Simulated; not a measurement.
# GaPt3: spectral function in the small cell's zone

Wanted: the spectral function A(k,E) of GaPt3 along the parent's path. Spin–orbit coupling is left out of the bands unless a step names it.

Method: DFT, LDA, plane-wave PAW, default files, scalar-relativistic, in the first sound run; inputs show where later runs differ.

## Step 1: Starting point

It takes space group Pm-3m (No. 221, cubic). The conventional cell has a = 3.910 Å, b = 3.910 Å, c = 3.910 Å, α = 90.00°, β = 90.00°, γ = 90.00°. Pt has 8 Pt at 2.76 Å and 4 Ga at 2.76 Å nearest. Nearest to Ga lie 12 Pt at 2.76 Å. Farther neighbours are not listed.

## Step 2: Unfolding onto the small cell

The supercell folds the bands of 4 small cells together. Projecting each state on the small cell's wave vectors undoes that and gives the initial-state part of what angle-resolved photoemission maps, without matrix elements.

input.yaml reads:

```yaml
crystal:
  lattice:
    - [3.90987758, 0.0, 0.0]
    - [0.0, 3.90987758, 0.0]
    - [0.0, 0.0, 3.90987758]
  atoms:
    - { symbol: Pt, position: [0.5, 0.0, 0.5] }
    - { symbol: Pt, position: [0.5, 0.5, 0.0] }
    - { symbol: Pt, position: [0.0, 0.5, 0.5] }
    - { symbol: Ga, position: [0.0, 0.0, 0.0] }
kpoints:
  mp_grid: { grid: [10, 10, 10] }
  band_path:
    path:
      - [[0.0, 0.0, 0.0], [0.0, 0.5, 0.0], [0.5, 0.5, 0.0], [0.0, 0.0, 0.0], [0.5, 0.5, 0.5], [0.0, 0.5, 0.0]]
      - [[0.5, 0.5, 0.5], [0.5, 0.5, 0.0]]
    npoints: 8
scf:
  occupations: { method: fermi_dirac, width: 0.05 }
  n_extra_bands: 10
hamiltonian:
  xc: lda
  pseudopotentials: { kind: paw }
output:
  forces: true
  stress: true
  dos:
    projected: true
    de: 0.05
    e_range: [-30, 12]
    nscf_kmesh: { grid: [12, 12, 12] }
  fatbands: true
  eigenstates:
    kpoints:
      - [0.0, 0.0, 0.0]
      - [0.0, 0.08333333, 0.0]
      - [0.0, 0.16666667, 0.0]
      - [0.0, 0.25, 0.0]
      - [0.0, 0.33333333, 0.0]
      - [0.0, 0.41666667, 0.0]
      # [... 44 more points ...]
      - [0.16666667, 0.0, 0.0]
      - [0.08333333, 0.0, 0.0]
    e_range: [-9.0, 4.0]
    unfold: { supercell_matrix: [[-1, 1, 1], [1, -1, 1], [1, 1, -1]] }
  write_density: true
  write_potential: true
  elf: true
  volumetric_format: npy
```

The run is started by

```bash
dft run input.yaml --threads 2 --pin off --max-ram 6144MiB --backend cpu --events-out ev --progress --plain --runs-dir out
```

Numbers of over 12 decimals in the logs are rounded to 6 here.

Output:

```text
scf.n_extra_bands = 10 over 34 filled bands (N_el = 67.0): the run solves 44 bands
Engine: dft, aarch64-unknown-linux-gnu
Pseudopotentials: kind: paw
Pseudopotential: Pt, paw, valence charge 18, recommended cutoff 420 eV (normal), Pt.paw
Pseudopotential: Ga, paw, valence charge 13, recommended cutoff 420 eV (normal), Ga.paw
Functional definition: SPW92
  exchange = slater_x
  correlation = pw_c
Crystal: 4 atoms, lattice volume = 59.771 Å³
Basis set: ecut = 420 eV, 1189 PW (Γ)
Bands: 44, of which v1, the nominal top of the filled ones, is band 34 counted from 1 (33 counted from 0)
Symmetry: 48 space group operations
Space group: Pm-3m (ITA 221), of the structure as read, at distance tolerance 3.9e-5 Å
k-points: 56 of 1000
Non-local potential: Pt, projectors of the file, l = 0: 3, l = 1: 2, l = 2: 2, l = 3: 1
Non-local potential: Ga, projectors of the file, l = 0: 2, l = 1: 2, l = 2: 3, l = 3: 1
PAW form: soft (Blöchl's): semilocal exchange-correlation on the pseudo side does not see the compensation charge
PAW frozen core: Pt, regenerated for the run's functional, and the local potential with it (the file was generated under x = pbe(κ = 0.804, μ = 0.219515), c = pbe(β = 0.066725))
PAW frozen core: Ga, regenerated for the run's functional, and the local potential with it (the file was generated under x = pbe(κ = 0.804, μ = 0.219515), c = pbe(β = 0.066725))
PAW one-centre angular grid: Pt, 590 points (default); XC on 64 Gauss nodes
PAW one-centre angular grid: Ga, 590 points (default); XC on 64 Gauss nodes
Initial density: superposition of atomic densities (neutral atoms: chi_scale 0, normalization atom), corrected by the library's trained network
Initial wavefunctions: pseudopotential atomic-orbital guess
Functional: x = slater, c = lda
SCF iter   1: F=—  HF=-40443.718254 eV  |F-HF|=—  |Δ(HF+E_count)|=         —  Δρ=1.15e-2  dr2=7.71e-2  ethr=1.77e-3  ⟨swp⟩=5.8  Hψ=9248  notcnv=0  defer=20
preconditioner: auto → Kerker (q_TF=auto, 2.781 Å⁻¹)  [metal: Δε(μ)=0.044 eV  Ē_g=13.736 eV  σ=0.050 eV  W_gap=0.21  n_scr=18 (ndim 8)  ℏωp=31.5 eV  f_vac=0.000  D(μ)=2.48/eV (n_scr^D=18)]
SCF iter   2: F=—  HF=-40443.706086 eV  |F-HF|=—  |Δ(HF+E_count)|=   1.22e-2  Δρ=5.89e-3  dr2=2.48e-2  ethr=1.15e-4  ⟨swp⟩=1.2  Hψ=2925  notcnv=0  defer=91
SCF iter   3: F=—  HF=-40443.700300 eV  |F-HF|=—  |Δ(HF+E_count)|=   5.79e-3  Δρ=1.00e-3  dr2=8.30e-4  ethr=3.70e-5  ⟨swp⟩=2.1  Hψ=3359  notcnv=0  defer=91
SCF iter   4: F=—  HF=-40443.700007 eV  |F-HF|=—  |Δ(HF+E_count)|=   2.93e-4  Δρ=7.09e-4  dr2=4.71e-4  ethr=1.24e-6  ⟨swp⟩=2.0  Hψ=2599  notcnv=0  defer=91
SCF iter   5: F=—  HF=-40443.699765 eV  |F-HF|=—  |Δ(HF+E_count)|=   2.43e-4  Δρ=2.00e-4  dr2=2.62e-5  ethr=7.03e-7  ⟨swp⟩=2.0  Hψ=3255  notcnv=0  defer=91
SCF iter   6: F=—  HF=-40443.699763 eV  |F-HF|=—  |Δ(HF+E_count)|=   1.59e-6  Δρ=4.76e-5  dr2=8.16e-7  ethr=3.91e-8  ⟨swp⟩=2.0  Hψ=3366  notcnv=0  defer=91
SCF iter   7: F=-40443.699763 eV  HF=-40443.699763 eV  |F-HF|=4.10e-8  |Δ(HF+E_count)|=   1.91e-7  Δρ=9.73e-6  dr2=6.46e-8  ethr=1.49e-10  ⟨swp⟩=11.2  Hψ=16600  notcnv=0
SCF 1 converged in 7 iterations: F = -40443.699763 eV  dr2 = 6.46e-8
  greatest PAW one-centre occupation: 1.000 electrons in one spin orbital (limit 2), on the Pt atom at site 2 (counted from 0), in its partial waves of l = 0
NSCF: frozen V_eff on 50 k-points
NSCF: frozen V_eff on 84 k-points
[...]
SCF converged after 7 iterations
Free energy (F): -40443.699763 eV
Harris-Foulkes:  -40443.699763 eV  (|F-HF|=4.10e-8)
Internal energy: -40443.678247 eV  (E = F + TS)
E sigma→0 (E₀):  -40443.689005 eV
Entropy (-TS):   -0.021516 eV (-5.379 meV/atom)
Fermi energy:    20.438331 eV
--- Per-component energies (eV) ---
  E_band       = -436.611925
  E_kinetic    = 2033.240740
  E_local      = -6105.521804  (includes V_loc(G=0)·N_el)
  E_nonlocal   = 1048.226641
  E_hartree    = 2429.481266
  E_xc         = -851.175374
  E_vxc        = -968.507343  (∫ρ·V_xc dr)
  E_paw        = -29448.301594  (= ΣΔE_a)
  E_vpaw       = -1303.013743  (= ΣTr[D̂ρ^β])
  E_aug_tail   = 0.000426  (compensation charges beyond the density's cutoff)
  E_ewald      = -9552.748636
  E_core_change = 3.120088  (= ΣΔE_core)
  E_smearing   = -0.021516  (= −TS)
  E_closure    = 0.000000  (closes the sum)
  Σ components = -40443.699763   (vs F -40443.699763, Δ=0.00e0)
--- Forces (eV/Å), atoms counted from 1 ---
  atom   1  Pt     0.00000000    -0.00000000    -0.00000000
  atom   2  Pt     0.00000000    -0.00000000    -0.00000000
  atom   3  Pt     0.00000000    -0.00000000    -0.00000000
  atom   4  Ga     0.00000000     0.00000000     0.00000000
  max |Σ_I F_I| component: 7.40e-29 eV/Å
--- Stress (GPa, compression-positive) ---
       -8.564416       0.000000       0.000000
        0.000000      -8.564416       0.000000
        0.000000       0.000000      -8.564416
  P = ⅓ Tr σ = -8.5644 GPa (-85.644 kbar)
--- Band table (eV; the first three rows and the last of 56) ---
  k-point 0: bands = [... 30 lower, 20.5294, 20.5294, 20.6243, 21.0967, 21.0967, 21.0967, 24.5050, 27.9863, ... 6 higher]
  k-point 1: bands = [... 30 lower, 20.1524, 20.1524, 20.5062, 21.0970, 21.6323, 21.6323, 24.7556, 27.6911, ... 6 higher]
  k-point 2: bands = [... 30 lower, 19.5888, 19.6277, 20.1775, 21.0979, 22.5867, 22.5867, 24.5733, 27.9261, ... 6 higher]
  k-point 55: bands = [... 30 lower, 18.9002, 18.9002, 20.1071, 20.6427, 20.6427, 20.6427, 22.4691, 25.0792, ... 6 higher]
```

Elapsed: 15 s, on 2 threads of Arm Neoverse V1, shared host; peak memory 0.42 GiB.

This step gave:

```
free energy                                    : -40443.6998 eV
energy at zero smearing                        : -40443.6890 eV
smearing term TS                               : 0.02152 eV
Fermi energy                                   : 20.44 eV
symmetry operations                            : 48
pressure                                       : -8.564 GPa
zero of energy                                 : Fermi level
share of occupied states in no projected shell : 0.0101 of the occupied states in the window
DOS at the Fermi level                         : 2.683 states/eV/cell
```

A(k,E), total over k along the path and E. Zero: Fermi level.

Ten even steps from '_' (0.01 eV⁻¹) to '@' (2.33 eV⁻¹), each cell a mean:
```
______________..______::..____________________::________..__
____________::::______________________________..________..--
____________==--__________________________....::____::::--++
__________..**--::________________________..==::....____..**
..........====--::::______..........________::....______::--
**==::::--**::::::::....::....==****::__....__..______..--..
..--::__--==__..::::::::::--====..::**++**==::......__::..__
::..--==**..____::====----++**::::::==@@##++--::::----::____
@@++--++--::::..__..--====++::--@@%%--::--++**..::::::....::
..++++==--..__..____::::::::::==..::::__..::::......::::::__
__..++==..______..____::::__::::__....__::....==....::--____
____..::________....__......::______::::--====++--==--..____
__________________....::::--..______..--::....::==::....____
________________..::++++++==..________..______..------::..__
....::::::....--****==::....::::....::::________::----++==::
==--....--**##**--::________..--====::....____....--::::++##
________......____....::..________________::--::::__..::....
________....____..........______________..--::..____________
________::::....________________________..______________....
______....______________::__________________________________
______..________________....____________..__________________
______..__________________::__________..::....______________
```
Columns: k along the path (Å⁻¹) from 0 to 7.21 (not evenly spaced); rows upwards: E (eV) from -8.72 to 1.75.

The electronic bands at the labelled points (eV, zero at the Fermi level; # counts the bands kept):

| point | #13 | #14 | #15 | #16 | #17 | #18 | #19 | #20 |
| --- | --- | --- | --- | --- | --- | --- | --- | --- |
| Γ | 0.07 | 0.07 | 0.07 | 0.17 | 0.64 | 0.64 | 0.64 | 4.05 |
| halfway | -1.16 | -1.16 | -0.88 | -0.47 | 0.64 | 2.69 | 2.69 | 3.83 |
| X | -2.09 | -2.09 | -1.86 | -0.68 | 0.65 | 2.90 | 5.38 | 5.38 |
| halfway | -1.82 | -1.67 | -1.08 | -1.02 | -0.53 | 2.08 | 2.75 | 5.58 |
| M | -2.46 | -2.04 | -1.64 | -1.47 | -0.81 | 1.66 | 1.66 | 6.18 |
| halfway | -1.70 | -1.23 | -1.03 | -0.42 | -0.22 | 1.62 | 3.86 | 4.12 |
| Γ | 0.07 | 0.07 | 0.07 | 0.17 | 0.64 | 0.64 | 0.64 | 4.05 |
| halfway | -1.86 | -1.60 | -1.60 | -0.01 | 0.32 | 1.95 | 1.95 | 5.03 |
| R | -2.17 | -1.55 | -1.55 | -0.35 | 0.19 | 0.19 | 0.19 | 2.02 |
| halfway | -1.65 | -1.47 | -1.45 | -1.03 | -0.08 | 2.43 | 2.62 | 2.70 |
| X | -2.09 | -2.09 | -1.86 | -0.68 | 0.65 | 2.90 | 5.38 | 5.38 |
| jump to R | -2.17 | -1.55 | -1.55 | -0.35 | 0.19 | 0.19 | 0.19 | 2.02 |
| halfway | -1.80 | -1.51 | -1.34 | -0.92 | -0.52 | 1.12 | 1.12 | 3.59 |
| M | -2.46 | -2.04 | -1.64 | -1.47 | -0.81 | 1.66 | 1.66 | 6.18 |

Of the projections kept (Pt s, Pt d, Ga s, Ga p, not projected), the largest for each band there; the rest of the weight can lie on other orbitals:

| point | #13 | #14 | #15 | #16 | #17 | #18 | #19 | #20 |
| --- | --- | --- | --- | --- | --- | --- | --- | --- |
| Γ | Ga p 0.87 | Ga p 0.87 | Ga p 0.87 | Pt d 1.00 | Pt d 1.00 | Pt d 1.00 | Pt d 1.00 | Ga s 0.67 |
| X | Pt d 0.98 | Pt d 0.98 | Pt d 0.94 | Pt d 1.00 | Pt d 1.00 | Pt s 0.49 | Ga p 0.81 | Ga p 0.81 |
| M | Pt d 0.99 | Pt d 0.52 | Pt d 1.00 | Pt d 1.00 | Pt d 0.63 | Pt d 0.67 | Pt d 0.67 | not projected 0.91 |
| Γ | Ga p 0.87 | Ga p 0.87 | Ga p 0.87 | Pt d 1.00 | Pt d 1.00 | Pt d 1.00 | Pt d 1.00 | Ga s 0.67 |
| R | Ga p 0.95 | Pt d 0.99 | Pt d 0.99 | not projected 1.00 | Pt d 1.00 | Pt d 1.00 | Pt d 1.00 | Ga s 0.64 |
| X | Pt d 0.98 | Pt d 0.98 | Pt d 0.94 | Pt d 1.00 | Pt d 1.00 | Pt s 0.49 | Ga p 0.81 | Ga p 0.81 |

Peaks of A(k,E) at the labelled points: for each region the eleven nearest the zero at most, each over 6 % of that point's highest, and the highest may be left out; weight and spread sum the levels within three half widths or 0.3 eV, so near peaks share levels. Peaks of the spectral function, the first 40 of 41 rows:

| point | weight on | E (eV) | A (1/eV) | weight near the peak | rms spread of levels (eV) |
| --- | --- | --- | --- | --- | --- |
| Γ | total | -5.68 | 1.589 | 0.905 | 0.084 |
| Γ | total | -2.2 | 3.685 | 1.725 | 0 |
| Γ | total | -0.82 | 2.555 | 1.184 | 0 |
| Γ | total | 0.06 | 0.301 | 0.1 | 0 |
| X | total | -7.28 | 0.716 | 0.326 | 0 |
| X | total | -5.66 | 2.226 | 1.365 | 0.09 |
| X | total | -2.2 | 0.93 | 0.425 | 0 |
| X | total | -0.8 | 0.686 | 0.272 | 0 |
| X | total | 0.1 | 2.745 | 1.3 | 0.041 |
| X | total | 0.64 | 2.33 | 1 | 0 |
| U | total | -6.48 | 0.652 | 0.286 | 0 |
| U | total | -5.28 | 1.842 | 1.324 | 0.172 |
| U | total | -5.04 | 1.501 | 1.296 | 0.157 |
| U | total | -3.94 | 0.903 | 0.397 | 0 |
| U | total | -2.96 | 0.258 | 0.095 | 0.111 |
| U | total | -1.78 | 1.431 | 0.789 | 0.073 |
| U | total | -1.04 | 1.112 | 0.489 | 0.048 |
| U | total | -0.24 | 1.019 | 0.493 | 0.065 |
| K | total | -6.48 | 0.652 | 0.286 | 0 |
| K | total | -5.28 | 1.842 | 1.324 | 0.172 |
| K | total | -5.04 | 1.501 | 1.296 | 0.157 |
| K | total | -3.94 | 0.903 | 0.397 | 0 |
| K | total | -2.96 | 0.258 | 0.095 | 0.111 |
| K | total | -1.78 | 1.431 | 0.789 | 0.073 |
| K | total | -1.04 | 1.112 | 0.489 | 0.048 |
| K | total | -0.24 | 1.019 | 0.493 | 0.065 |
| L | total | -8.48 | 0.542 | 0.25 | 0 |
| L | total | -6.36 | 1.599 | 0.75 | 0 |
| L | total | -3.8 | 1.635 | 0.75 | 0 |
| L | total | -2.22 | 2.924 | 1.5 | 0.051 |
| L | total | -1.56 | 1.245 | 0.5 | 0 |
| L | total | -0.34 | 0.69 | 0.25 | 0 |
| L | total | 0.18 | 1.656 | 0.75 | 0 |
| W | total | -5.8 | 1.09 | 0.481 | 0 |
| W | total | -4.9 | 2.142 | 0.98 | 0.002 |
| W | total | -3.82 | 0.955 | 0.913 | 0.167 |
| W | total | -3.48 | 1.429 | 0.919 | 0.172 |
| W | total | -2.8 | 0.61 | 0.436 | 0.196 |
| W | total | -2.44 | 0.663 | 0.441 | 0.204 |
| W | total | -1.86 | 1.135 | 0.511 | 0.035 |

The DOS has structure finer than the step of the table below, so its rows give means over 2 eV, whole bins alone (the curve runs from -16.3 to 10.5 eV). Peaks (eV: height): total -14.8: 100; Pt 5d -5.1: 6.54, -3.8: 6.21, -1.9: 8.80, -1.5: 6.84; Pt 6s -6.8: 0.793, 4.7: 0.693, 7.2: 0.931, 7.8: 0.675; Ga 4p -5.8: 0.643, 1.7: 1.02, 4.4: 0.528, 7.8: 0.654; Ga 4s -8.2: 0.917, -6.7: 0.342, -0.8: 0.515, 2.5: 0.281.

* holds the states left over by the projection beside any projected weight of its own. The DOS by E, zero at the Fermi level; means over each step; values in states/eV/cell:

| E (eV) | total | Pt 5d | Pt 6s | Ga 4p | Ga 4s | Pt 6p* | Ga 3d |
| --- | --- | --- | --- | --- | --- | --- | --- |
| -14 | 5.00 | 0.0199 | 0.00879 | 9.2e-4 | 1.4e-4 | 4.5e-4 | 4.97 |
| -12 | 1.6e-4 | 0 | 1.2e-4 | 0 | 4.3e-5 | 0 | 0 |
| -10 | 0.316 | 0.0108 | 0.174 | 0.0310 | 0.0970 | 0.00334 | 2.9e-4 |
| -8 | 0.870 | 0.232 | 0.216 | 0.0962 | 0.313 | 0.0113 | 0.00130 |
| -6 | 3.58 | 2.72 | 0.414 | 0.334 | 0.0735 | 0.0258 | 0.0106 |
| -4 | 4.80 | 4.20 | 0.128 | 0.379 | 0.0207 | 0.0679 | 0.00641 |
| -2 | 5.26 | 4.84 | 0.171 | 0.135 | 0.0258 | 0.0753 | 0.00865 |
| 0 | 2.26 | 1.86 | 0.0788 | 0.0940 | 0.138 | 0.0928 | 0.00164 |
| 2 | 1.61 | 0.650 | 0.242 | 0.482 | 0.156 | 0.0784 | 5.2e-4 |
| 4 | 1.25 | 0.186 | 0.347 | 0.371 | 0.127 | 0.216 | 5.1e-4 |
| 6 | 1.16 | 0.102 | 0.456 | 0.248 | 0.0211 | 0.334 | 4.5e-4 |
| 8 | 1.58 | 0.0733 | 0.466 | 0.383 | 0.0105 | 0.650 | 2.6e-4 |

Sums over each group's atoms; a table of it gives point samples, which can step over narrow peaks. DOS of the group against E, zero at the Fermi level; values in states/eV:

| E (eV) | Pt1: Pt 5d | Pt1: Pt 6s | Ga4: Ga 4p | Ga4: Ga 4s | Ga4: Ga 3d |
| --- | --- | --- | --- | --- | --- |
| -12 | 0 | 0 | 0 | 0 | 0 |
| -10 | 0.00691 | 0.187 | 0.0286 | 0.0932 | 1.9e-4 |
| -8 | 0.419 | 0.157 | 0.0686 | 0.590 | 0.00138 |
| -6 | 1.33 | 0.392 | 0.347 | 0.0136 | 0.00709 |
| -4 | 4.90 | 0.120 | 0.457 | 0.0241 | 0.00586 |
| -2 | 6.81 | 0.136 | 0.123 | 0.0173 | 0.0152 |
| 0 | 2.45 | 0.0222 | 0.0792 | 0.0689 | 5.5e-4 |
| 2 | 0.842 | 0.311 | 0.637 | 0.194 | 6.9e-4 |
| 4 | 0.116 | 0.202 | 0.274 | 0.0764 | 3.1e-4 |
| 6 | 0.0979 | 0.471 | 0.240 | 0.0143 | 4.4e-4 |
| 8 | 0.0764 | 0.470 | 0.455 | 0.0130 | 2.1e-4 |
| 10 | 0.0400 | 0.200 | 0.213 | 0.00381 | 1.2e-4 |

This run's widths, added to any smearing of the DOS itself: Gaussian 0.45 eV, Lorentzian 0.1 eV plus 0.05 an eV of depth. Intensity against binding energy, zero at the Fermi level; values in % of the maximum within 13 eV:

| binding energy (eV) | 21.2 eV | 40.8 eV | 1486.7 eV | 2150 eV | 5414.7 eV |
| --- | --- | --- | --- | --- | --- |
| -1 | 1.46 | 1.46 | 1.53 | 1.50 | 1.50 |
| 0 | 20.9 | 20.8 | 21.3 | 21.3 | 21.5 |
| 1 | 63.9 | 63.7 | 64.6 | 64.6 | 65.1 |
| 2 | 95.7 | 95.7 | 95.7 | 95.7 | 95.5 |
| 3 | 51.1 | 50.4 | 50.8 | 50.7 | 50.7 |
| 4 | 74.5 | 73.5 | 73.9 | 73.8 | 73.6 |
| 5 | 73.7 | 73.0 | 73.6 | 73.5 | 73.6 |
| 6 | 33.5 | 32.6 | 34.0 | 33.9 | 34.6 |
| 7 | 15.7 | 14.9 | 16.9 | 16.8 | 17.8 |
| 8 | 6.56 | 6.44 | 8.96 | 8.83 | 10.0 |
| 9 | 2.53 | 2.38 | 4.38 | 4.22 | 5.16 |
| 10 | 1.07 | 1.04 | 2.40 | 2.15 | 2.58 |
| 11 | 0.561 | 0.660 | 1.71 | 1.28 | 1.14 |
| 12 | - | 0.599 | 2.11 | 1.30 | 0.704 |
| 13 | - | 0.853 | 4.35 | 2.40 | 0.868 |
| 14 | - | 2.90 | 18.8 | 9.83 | 2.72 |
| 15 | - | 8.19 | 55.3 | 28.7 | 7.55 |
| 16 | - | 1.36 | 8.54 | 4.49 | 1.28 |

Maxima picked by a test of local sharpness, so broad peaks and shoulders can be missing; peaks within 0.45 eV of a curve's cut are left out. Valence peaks, by row:

| photon energy (eV) | binding energy (eV) | height (% of the maximum within 13 eV) | main shell | its share (%) |
| --- | --- | --- | --- | --- |
| 21.2 | 5.1 | 74.54 | Pt 5d | 98.28 |
| 21.2 | 3.75 | 78.48 | Pt 5d | 98.03 |
| 21.2 | 1.8 | 100 | Pt 5d | 99.34 |
| 40.8 | 14.8 | 9.451 | Ga 3d | 93.63 |
| 40.8 | 8.05 | 6.499 | Pt 5d | 95.42 |
| 40.8 | 5.1 | 73.82 | Pt 5d | 99.81 |
| 40.8 | 3.75 | 77.52 | Pt 5d | 99.81 |
| 40.8 | 1.8 | 100 | Pt 5d | 99.9 |
| 1487 | 14.8 | 63.96 | Ga 3d | 98.99 |
| 1487 | 8.15 | 9.217 | Pt 5d | 65.9 |
| 1487 | 5.1 | 74.51 | Pt 5d | 97.91 |
| 1487 | 3.75 | 77.91 | Pt 5d | 98.34 |
| 1487 | 1.8 | 100 | Pt 5d | 98.93 |
| 2150 | 14.8 | 33.2 | Ga 3d | 98.05 |
| 2150 | 8.15 | 9.082 | Pt 5d | 66.92 |
| 2150 | 5.1 | 74.39 | Pt 5d | 98.14 |
| 2150 | 3.75 | 77.79 | Pt 5d | 98.56 |
| 2150 | 1.8 | 100 | Pt 5d | 99 |
| 5415 | 14.8 | 8.713 | Ga 3d | 92.1 |
| 5415 | 8.15 | 10.41 | Pt 5d | 58.04 |
| 5415 | 5.1 | 74.48 | Pt 5d | 97.47 |
| 5415 | 3.75 | 77.57 | Pt 5d | 98.29 |
| 5415 | 1.8 | 100 | Pt 5d | 98.45 |

(Continued in part 2 of 2.)

[Logs are printed without paths, hosts, clocks, repeated set-up lines and the standing remarks that a program may print on its own settings, such as how far it seeks lower states.]

[Hosts, paths, dates, database ids (printed as entryN), source tags and the programs' standing remarks are cut or masked in the printed files.]

[Maps of the electrostatic potential energy from the program leave out the sawtooth potential of an applied field or a dipole correction, so their vacuum need not be flat; work functions include it.]
